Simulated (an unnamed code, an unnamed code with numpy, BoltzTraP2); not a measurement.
**Strain and the band edges of K2Te**

What does a small strain do to the gap and valleys of K2Te? The cell was relaxed beforehand at this level; its volume lies 8.1 % under that of the starting entry.

Method: DFT LDA, scalar-relativistic, plane waves, PAW, in the unnamed code.

Report form: the programs' logs are mostly left out.

The database entry behind the starting cell differs from later determinations by our own check (0.1 to 0.3 % short, probably kX units), so it need not match the best structure at ambient conditions.

## Step 1: The starting structure

It takes space group Fm-3m (No. 225, cubic). Conventional cell: a = 7.928 Å, b = 7.928 Å, c = 7.928 Å, α = 90.00°, β = 90.00°, γ = 90.00°. K has 4 Te at 3.43 Å nearest. Te has 8 K at 3.43 Å nearest. Farther neighbours and most contacts between anions are not listed.

## Step 2: Tighter thresholds

The runs that follow take small differences, which need a base closer to rest than an ordinary relaxation gives.

input.yaml

```yaml
crystal:
  lattice:
    - [0.0, 3.9639756411, 3.9639756411]
    - [3.9639756411, 0.0, 3.9639756411]
    - [3.9639756411, 3.9639756411, 0.0]
  atoms:
    - { symbol: K, position: [0.25, 0.25, 0.25] }
    - { symbol: K, position: [0.75, 0.75, 0.75] }
    - { symbol: Te, position: [0.0, 0.0, 0.0] }
kpoints:
  mp_grid: { grid: [6, 6, 6] }
hamiltonian:
  xc: lda
scf:
  occupations: { method: fixed }
output:
  forces: true
  stress: true
  eigenvalues: true
relax:
  adjacent_minimum: "off"
  f_tol: 0.001
  max_steps: 60
  cell: { stress_tol: 0.01 }
```

The run is started by

```console
dft run input.yaml --threads 2 --pin off --max-ram 5120MiB --backend cpu --events-out ev --progress --plain --runs-dir out
```

Wall time 2.1 s (2 threads of Intel Xeon 6975P-C (Granite Rapids), shared host); peak memory 0.42 GiB; 3.9 s of CPU time.

Little changed from the start: no atom moved by 0.005 Å and no cell edge by 0.1 %.

Numbers from this step:

```yaml
free_energy: -9822.8301 eV
pressure: -0.006919 GPa
energy_per_atom: -3274.2767 eV
volume_per_atom: 41.51 Å³
vbm_k: 0, 0.3333, -0.3333
cbm_k: 0, 0, 0
gap_on_the_ground_state_mesh: 2.145 eV
direct_gap_on_the_ground_state_mesh: 2.248 eV
```

## Step 3: Effective masses

The curvature is taken from levels at small steps around each extremum, in 13 directions and at two step lengths.

input.yaml

```yaml
crystal:
  lattice:
    - [0.0, 3.9633881893, 3.9633881893]
    - [3.9633881893, 0.0, 3.9633881893]
    - [3.9633881893, 3.9633881893, 0.0]
  atoms:
    - { symbol: K, position: [0.25, 0.25, 0.25] }
    - { symbol: K, position: [0.75, 0.75, 0.75] }
    - { symbol: Te, position: [0.0, 0.0, 0.0] }
kpoints:
  mp_grid: { grid: [6, 6, 6] }
hamiltonian:
  xc: lda
scf:
  occupations: { method: gaussian, width: 0.01 }
  n_extra_bands: 9
output:
  eigenvalues: true
  eigenstates:
    kpoints:
      - [0.0, 0.0, 0.0]
      - [0.0, 0.005046343, 0.005046343]
      - [0.005046343, 0.0, 0.005046343]
      - [0.005046343, 0.005046343, 0.0]
      - [0.003568303, 0.003568303, 0.007136606]
      - [-0.003568303, 0.003568303, 0.0]
      - [0.003568303, 0.007136606, 0.003568303]
      - [-0.003568303, 0.0, 0.003568303]
      [... 151 more points cut here ...]
checkpoint:
  read: start.run
  write: ck
  compress: false
  write_wavefunctions: false
  write_every: 100000
```

Elapsed: 4.4 s, on 2 threads; peak memory 0.54 GiB; 8.5 s of CPU time.

This step gave:

- gap: 2.145 eV
- least direct gap at the extrema: 2.248 eV

Principal masses from central differences at 0.008 and 0.03 1/Å; none where several bands meet, where no mass tensor could be fitted or where the gap at the point is too small for a parabola. Band extrema:

| band | point | k1 | k2 | k3 | valleys in the zone | degeneracy | E - E_VBM (eV) | direct gap there (eV) | m1 (m_e) | m2 (m_e) | m3 (m_e) | DOS mass of one valley (m_e) | conductivity mass (m_e) | non-parabolicity (1/eV) |
| --- | --- | --- | --- | --- | --- | --- | --- | --- | --- | --- | --- | --- | --- | --- |
| conduction | Γ | 0 | 0 | 0 | 1 | 1 | 2.145 | 2.248 | 0.279 | 0.279 | 0.279 | 0.279 | 0.279 | - |
| conduction | X | 0 | -0.5 | -0.5 | 3 | 1 | 2.98 | 2.987 | 0.651 | 0.933 | 0.933 | 0.827 | 0.815 | - |
| valence | Γ-K 0.92 | 0 | 0.3438 | -0.3438 | 12 | 1 | 0 | 3.427 | 3.04 | 18.1 | 22.8 | 10.8 | 7.01 | - |

The refined gap is 2.145 eV, within a few meV of the value on the ground-state mesh. Spin–orbit coupling is left out, and with these heavy atoms it can move the edges and change the masses.

## Step 4: Strained cell: uniform, +0.5 %

Uniform scaling of the cell gives the volume potentials and the stiffness against it.

The cell differs from the one that the last finished run ended in (a 5.605 → 5.633 Å, b 5.605 → 5.633 Å, c 5.605 → 5.633 Å).

input.yaml

```yaml
crystal:
  lattice:
    - [0.0, 3.9832051302, 3.9832051302]
    - [3.9832051302, 0.0, 3.9832051302]
    - [3.9832051302, 3.9832051302, 0.0]
  atoms:
    - { symbol: K, position: [0.25, 0.25, 0.25] }
    - { symbol: K, position: [0.75, 0.75, 0.75] }
    - { symbol: Te, position: [0.0, 0.0, 0.0] }
kpoints:
  mp_grid: { grid: [6, 6, 6] }
hamiltonian:
  xc: lda
scf:
  occupations: { method: gaussian, width: 0.01 }
  n_extra_bands: 6
output:
  forces: true
  stress: true
  eigenvalues: true
  eigenstates:
    kpoints:
      - [0.0, 0.0, 0.0]
      - [0.0, -0.343810576, 0.343810576]
      - [-0.343810576, 0.0, 0.343810576]
      - [-0.343810576, 0.343810576, 0.0]
      - [-0.343810576, 0.312378848, -0.343810576]
      - [-0.343810576, -0.343810576, 0.312378848]
      - [0.312378848, -0.343810576, -0.343810576]
  write_potential: true
  volumetric_format: npy
```

Wall time 1.2 s (2 threads); peak memory 0.42 GiB.

From the run's Fermi level; bands 1 to 17 are filled. Levels at the listed points:

| k1 | k2 | k3 | band 15 (eV) | band 16 (eV) | band 17 (eV) | band 18 (eV) | band 19 (eV) | band 20 (eV) |
| --- | --- | --- | --- | --- | --- | --- | --- | --- |
| 0 | 0 | 0 | -1.149 | -1.149 | -1.149 | 1.056 | 3.811 | 3.811 |
| 0 | -0.3438 | 0.3438 | -1.631 | -1.463 | -1.056 | 2.372 | 3.607 | 4.491 |
| -0.3438 | 0 | 0.3438 | -1.631 | -1.463 | -1.056 | 2.372 | 3.607 | 4.491 |
| -0.3438 | 0.3438 | 0 | -1.631 | -1.463 | -1.056 | 2.372 | 3.607 | 4.491 |
| -0.3438 | 0.3124 | -0.3438 | -1.631 | -1.463 | -1.056 | 2.372 | 3.607 | 4.491 |
| -0.3438 | -0.3438 | 0.3124 | -1.631 | -1.463 | -1.056 | 2.372 | 3.607 | 4.491 |
| 0.3124 | -0.3438 | -0.3438 | -1.631 | -1.463 | -1.056 | 2.372 | 3.607 | 4.491 |

The pressure is -0.25 GPa.

The run ends at a pressure of -0.25 GPa.

## Step 5: Strained cell: uniform, -0.5 %

The same strain reversed: the difference of the two runs gives the linear term.

The cell differs from the one that the last finished run ended in (a 5.633 → 5.577 Å, b 5.633 → 5.577 Å, c 5.633 → 5.577 Å).

input.yaml: that of step 4 with these lines changed.

```diff
@@ -2,5 +2,5 @@
   lattice:
-    - [0.0, 3.9832051302, 3.9832051302]
-    - [3.9832051302, 0.0, 3.9832051302]
-    - [3.9832051302, 3.9832051302, 0.0]
+    - [0.0, 3.9435712483, 3.9435712483]
+    - [3.9435712483, 0.0, 3.9435712483]
+    - [3.9435712483, 3.9435712483, 0.0]
   atoms:
```

Elapsed: 1.3 s, on 2 threads; peak memory 0.41 GiB.

From the run's Fermi level; bands 1 to 17 are filled. Levels at the listed points:

| k1 | k2 | k3 | band 15 (eV) | band 16 (eV) | band 17 (eV) | band 18 (eV) | band 19 (eV) | band 20 (eV) |
| --- | --- | --- | --- | --- | --- | --- | --- | --- |
| 0 | 0 | 0 | -1.202 | -1.202 | -1.202 | 1.089 | 3.778 | 3.778 |
| 0 | -0.3438 | 0.3438 | -1.684 | -1.505 | -1.089 | 2.337 | 3.644 | 4.497 |
| -0.3438 | 0 | 0.3438 | -1.684 | -1.505 | -1.089 | 2.337 | 3.644 | 4.497 |
| -0.3438 | 0.3438 | 0 | -1.684 | -1.505 | -1.089 | 2.337 | 3.644 | 4.497 |
| -0.3438 | 0.3124 | -0.3438 | -1.684 | -1.505 | -1.089 | 2.337 | 3.644 | 4.497 |
| -0.3438 | -0.3438 | 0.3124 | -1.684 | -1.505 | -1.089 | 2.337 | 3.644 | 4.497 |
| 0.3124 | -0.3438 | -0.3438 | -1.684 | -1.505 | -1.089 | 2.337 | 3.644 | 4.497 |

The pressure is 0.25 GPa.

The run ends at a pressure of 0.25 GPa.

## Step 6: Strained cell: along z, +0.5 %

A stretch along z lowers the symmetry: it can split degenerate edges and shift valleys on the z axis against those on x and y.

The cell differs from the one that the last finished run ended in (a 5.577 → 5.619 Å, b 5.577 → 5.619 Å, c 5.577 → 5.605 Å).

input.yaml: that of step 5 with these lines changed.

```diff
@@ -2,5 +2,5 @@
   lattice:
-    - [0.0, 3.9435712483, 3.9435712483]
-    - [3.9435712483, 0.0, 3.9435712483]
-    - [3.9435712483, 3.9435712483, 0.0]
+    - [0.0, 3.9633881893, 3.9832051302]
+    - [3.9633881893, 0.0, 3.9832051302]
+    - [3.9633881893, 3.9633881893, 0.0]
   atoms:
```

It took 1.9 s on 2 threads; peak memory 0.44 GiB.

From the run's Fermi level; bands 1 to 17 are filled. Levels at the listed points:

| k1 | k2 | k3 | band 15 (eV) | band 16 (eV) | band 17 (eV) | band 18 (eV) | band 19 (eV) | band 20 (eV) |
| --- | --- | --- | --- | --- | --- | --- | --- | --- |
| 0 | 0 | 0 | -1.173 | -1.167 | -1.167 | 1.064 | 3.788 | 3.808 |
| 0 | -0.3438 | 0.3438 | -1.649 | -1.481 | -1.073 | 2.357 | 3.611 | 4.485 |
| -0.3438 | 0 | 0.3438 | -1.649 | -1.481 | -1.073 | 2.357 | 3.611 | 4.485 |
| -0.3438 | 0.3438 | 0 | -1.656 | -1.479 | -1.064 | 2.359 | 3.629 | 4.503 |
| -0.3438 | 0.3124 | -0.3438 | -1.649 | -1.481 | -1.073 | 2.357 | 3.611 | 4.485 |
| -0.3438 | -0.3438 | 0.3124 | -1.656 | -1.479 | -1.064 | 2.359 | 3.629 | 4.503 |
| 0.3124 | -0.3438 | -0.3438 | -1.649 | -1.481 | -1.073 | 2.357 | 3.611 | 4.485 |

At this level the gap is 2.13 eV on the k-mesh of the self-consistent run, which can miss the band edges.

## Step 7: Strained cell: along z, -0.5 %

The opposite sign, so that central differences cancel the even orders.

The cell differs from the one that the last finished run ended in (a 5.619 → 5.591 Å, b 5.619 → 5.591 Å, γ 59.8 → 60.2°).

input.yaml: that of step 6 with these lines changed.

```diff
@@ -2,4 +2,4 @@
   lattice:
-    - [0.0, 3.9633881893, 3.9832051302]
-    - [3.9633881893, 0.0, 3.9832051302]
+    - [0.0, 3.9633881893, 3.9435712483]
+    - [3.9633881893, 0.0, 3.9435712483]
     - [3.9633881893, 3.9633881893, 0.0]
```

It took 1.7 s on 2 threads; peak memory 0.44 GiB; 3.2 s of CPU time.

From the run's Fermi level; bands 1 to 17 are filled. Levels at the listed points:

| k1 | k2 | k3 | band 15 (eV) | band 16 (eV) | band 17 (eV) | band 18 (eV) | band 19 (eV) | band 20 (eV) |
| --- | --- | --- | --- | --- | --- | --- | --- | --- |
| 0 | 0 | 0 | -1.187 | -1.187 | -1.181 | 1.077 | 3.778 | 3.799 |
| 0 | -0.3438 | 0.3438 | -1.67 | -1.492 | -1.076 | 2.348 | 3.636 | 4.5 |
| -0.3438 | 0 | 0.3438 | -1.67 | -1.492 | -1.076 | 2.348 | 3.636 | 4.5 |
| -0.3438 | 0.3438 | 0 | -1.663 | -1.494 | -1.085 | 2.346 | 3.619 | 4.482 |
| -0.3438 | 0.3124 | -0.3438 | -1.67 | -1.492 | -1.076 | 2.348 | 3.636 | 4.5 |
| -0.3438 | -0.3438 | 0.3124 | -1.663 | -1.494 | -1.085 | 2.346 | 3.619 | 4.482 |
| 0.3124 | -0.3438 | -0.3438 | -1.67 | -1.492 | -1.076 | 2.348 | 3.636 | 4.5 |

The run ends at a pressure of 0.08 GPa.

## Step 8: Strained cell: shear along [111], +0.5 %

A shear along [111] gives the trigonal potential and C44. The ions follow it, since the sublattices can shift against each other.

The cell differs from the one that the last finished run ended in (a 5.591 → 5.633 Å, b 5.591 → 5.633 Å, c 5.605 → 5.633 Å, α 59.9 → 59.3°, β 59.9 → 59.3°, γ 60.2 → 59.3°).

input.yaml: that of step 7 with these lines changed.

```diff
@@ -2,5 +2,5 @@
   lattice:
-    - [0.0, 3.9633881893, 3.9435712483]
-    - [3.9633881893, 0.0, 3.9435712483]
-    - [3.9633881893, 3.9633881893, 0.0]
+    - [0.0396338819, 3.9832051302, 3.9832051302]
+    - [3.9832051302, 0.0396338819, 3.9832051302]
+    - [3.9832051302, 3.9832051302, 0.0396338819]
   atoms:
@@ -31 +31,5 @@
   volumetric_format: npy
+relax:
+  adjacent_minimum: "off"
+  f_tol: 0.002
+  max_steps: 30
```

Elapsed: 4.5 s, on 2 threads; peak memory 0.45 GiB.

From the run's Fermi level; bands 1 to 17 are filled. Levels at the listed points:

| k1 | k2 | k3 | band 15 (eV) | band 16 (eV) | band 17 (eV) | band 18 (eV) | band 19 (eV) | band 20 (eV) |
| --- | --- | --- | --- | --- | --- | --- | --- | --- |
| 0 | 0 | 0 | -1.202 | -1.169 | -1.169 | 1.067 | 3.791 | 3.791 |
| 0 | -0.3438 | 0.3438 | -1.66 | -1.485 | -1.087 | 2.353 | 3.622 | 4.463 |
| -0.3438 | 0 | 0.3438 | -1.66 | -1.485 | -1.087 | 2.353 | 3.622 | 4.463 |
| -0.3438 | 0.3438 | 0 | -1.66 | -1.485 | -1.087 | 2.353 | 3.622 | 4.463 |
| -0.3438 | 0.3124 | -0.3438 | -1.665 | -1.493 | -1.067 | 2.346 | 3.619 | 4.515 |
| -0.3438 | -0.3438 | 0.3124 | -1.665 | -1.493 | -1.067 | 2.346 | 3.619 | 4.515 |
| 0.3124 | -0.3438 | -0.3438 | -1.665 | -1.493 | -1.067 | 2.346 | 3.619 | 4.515 |

## Step 9: Strained cell: shear along [111], -0.5 %

The cell differs from the one that the last finished run ended in (a 5.633 → 5.577 Å, b 5.633 → 5.577 Å, c 5.633 → 5.577 Å, α 59.3 → 60.7°, β 59.3 → 60.7°, γ 59.3 → 60.7°).

input.yaml: that of step 8 with these lines changed.

```diff
@@ -2,5 +2,5 @@
   lattice:
-    - [0.0396338819, 3.9832051302, 3.9832051302]
-    - [3.9832051302, 0.0396338819, 3.9832051302]
-    - [3.9832051302, 3.9832051302, 0.0396338819]
+    - [-0.0396338819, 3.9435712483, 3.9435712483]
+    - [3.9435712483, -0.0396338819, 3.9435712483]
+    - [3.9435712483, 3.9435712483, -0.0396338819]
   atoms:
```

Run time: 4.3 s. Hardware: 2 threads; peak memory 0.46 GiB.

From the run's Fermi level; bands 1 to 17 are filled. Levels at the listed points:

| k1 | k2 | k3 | band 15 (eV) | band 16 (eV) | band 17 (eV) | band 18 (eV) | band 19 (eV) | band 20 (eV) |
| --- | --- | --- | --- | --- | --- | --- | --- | --- |
| 0 | 0 | 0 | -1.19 | -1.19 | -1.157 | 1.067 | 3.791 | 3.791 |
| 0 | -0.3438 | 0.3438 | -1.665 | -1.493 | -1.067 | 2.346 | 3.617 | 4.517 |
| -0.3438 | 0 | 0.3438 | -1.665 | -1.493 | -1.067 | 2.346 | 3.617 | 4.517 |
| -0.3438 | 0.3438 | 0 | -1.665 | -1.493 | -1.067 | 2.346 | 3.617 | 4.517 |
| -0.3438 | 0.3124 | -0.3438 | -1.66 | -1.484 | -1.087 | 2.353 | 3.623 | 4.461 |
| -0.3438 | -0.3438 | 0.3124 | -1.66 | -1.484 | -1.087 | 2.353 | 3.623 | 4.461 |
| 0.3124 | -0.3438 | -0.3438 | -1.66 | -1.484 | -1.087 | 2.353 | 3.623 | 4.461 |

## Step 10: Deformation potentials

Levels of different cells share no zero. Differences between bands need none; single edges are taken against the potential at the nuclei and a deep semicore band.

This step: DFT LDA, scalar-relativistic, plane waves, PAW (unnamed code with numpy post-processing).

This step gave:

```
bulk modulus                            : 16.8 GPa
conduction volume potential             : -1.827 eV, from the deepest semicore band
valence volume potential                : 0.339 eV, from the deepest semicore band
C11                                     : 26.9 GPa
C12                                     : 11.7 GPa
C44                                     : 7.4 GPa
volume deformation potential of the gap : -2.166 eV, dE_gap/dlnV
pressure coefficient of the gap         : 129 meV/GPa
```

Central differences at +-0.005; hydro per unit volume strain; trig: xy = yz = xz; mean over a degenerate set; potential at the nuclei: smooth potential under a Gaussian of 0.2 Å, mean over atoms; neither reference gives absolute potentials. Deformation, by row:

| strain | band | point | kx (Å⁻¹) | ky (Å⁻¹) | kz (Å⁻¹) | dE/d(strain), from the electrostatic potential at the nuclei (eV) | the same from the deepest semicore band (eV) | lowest branch less the mean (eV) | highest branch less the mean (eV) |
| --- | --- | --- | --- | --- | --- | --- | --- | --- | --- |
| hydro | conduction | Γ | 0 | 0 | 0 | -0.601 | -1.827 | - | - |
| hydro | valence | Γ-K 0.92 | 0 | 0.545 | -0.545 | 1.564 | 0.339 | - | - |
| zz | conduction | Γ | 0 | 0 | 0 | -0.599 | -1.823 | - | - |
| zz | valence | Γ-K 0.92 | 0 | 0.545 | -0.545 | 1.003 | -0.221 | - | - |
| zz | valence | Γ-K 0.92 | 0.545 | -0.545 | 0 | 2.677 | 1.453 | - | - |
| trig | conduction | Γ | 0 | 0 | 0 | -0.008 | 0.028 | - | - |
| trig | valence | Γ-K 0.92 | 0 | 0.545 | -0.545 | -2.063 | -2.028 | - | - |
| trig | valence | Γ-K 0.92 | -0.545 | 0 | -0.545 | 2.046 | 2.082 | - | - |

One per cent more volume, by uniform scaling, moves the gap of 2.14 eV by -22 meV.

## Step 11: Outcome

```yaml
bulk_modulus: 16.8 GPa
conduction_volume_potential: -1.827 eV, from the deepest semicore band
valence_volume_potential: 0.339 eV, from the deepest semicore band
c11: 26.9 GPa
c12: 11.7 GPa
c44: 7.4 GPa
volume_deformation_potential_of_the_gap: -2.166 eV, dE_gap/dlnV
pressure_coefficient_of_the_gap: 129 meV/GPa
```

**Reading.** The gap changes by -2.17 eV per unit of uniform volume strain, and by 129 meV per GPa of hydrostatic pressure. Uniform shrinking of the cell opens the gap. Differences between bands need no reference. Shifts of a single edge depend on the reference, and neither one used here is absolute. Spin–orbit coupling is left out, which can shift and split bands of the heavier elements. A valley off the symmetry points is so flat that its masses mean little at room temperature.

[Launcher and loader lines and one remark on files are left out of these logs.]

[Logs are printed without paths, hosts, clocks, repeated set-up lines and the standing remarks that a program may print on its own settings, such as how far it seeks lower states.]

[Hosts, paths, dates, database ids (printed as entryN), source tags and the programs' standing remarks are cut or masked in the printed files.]
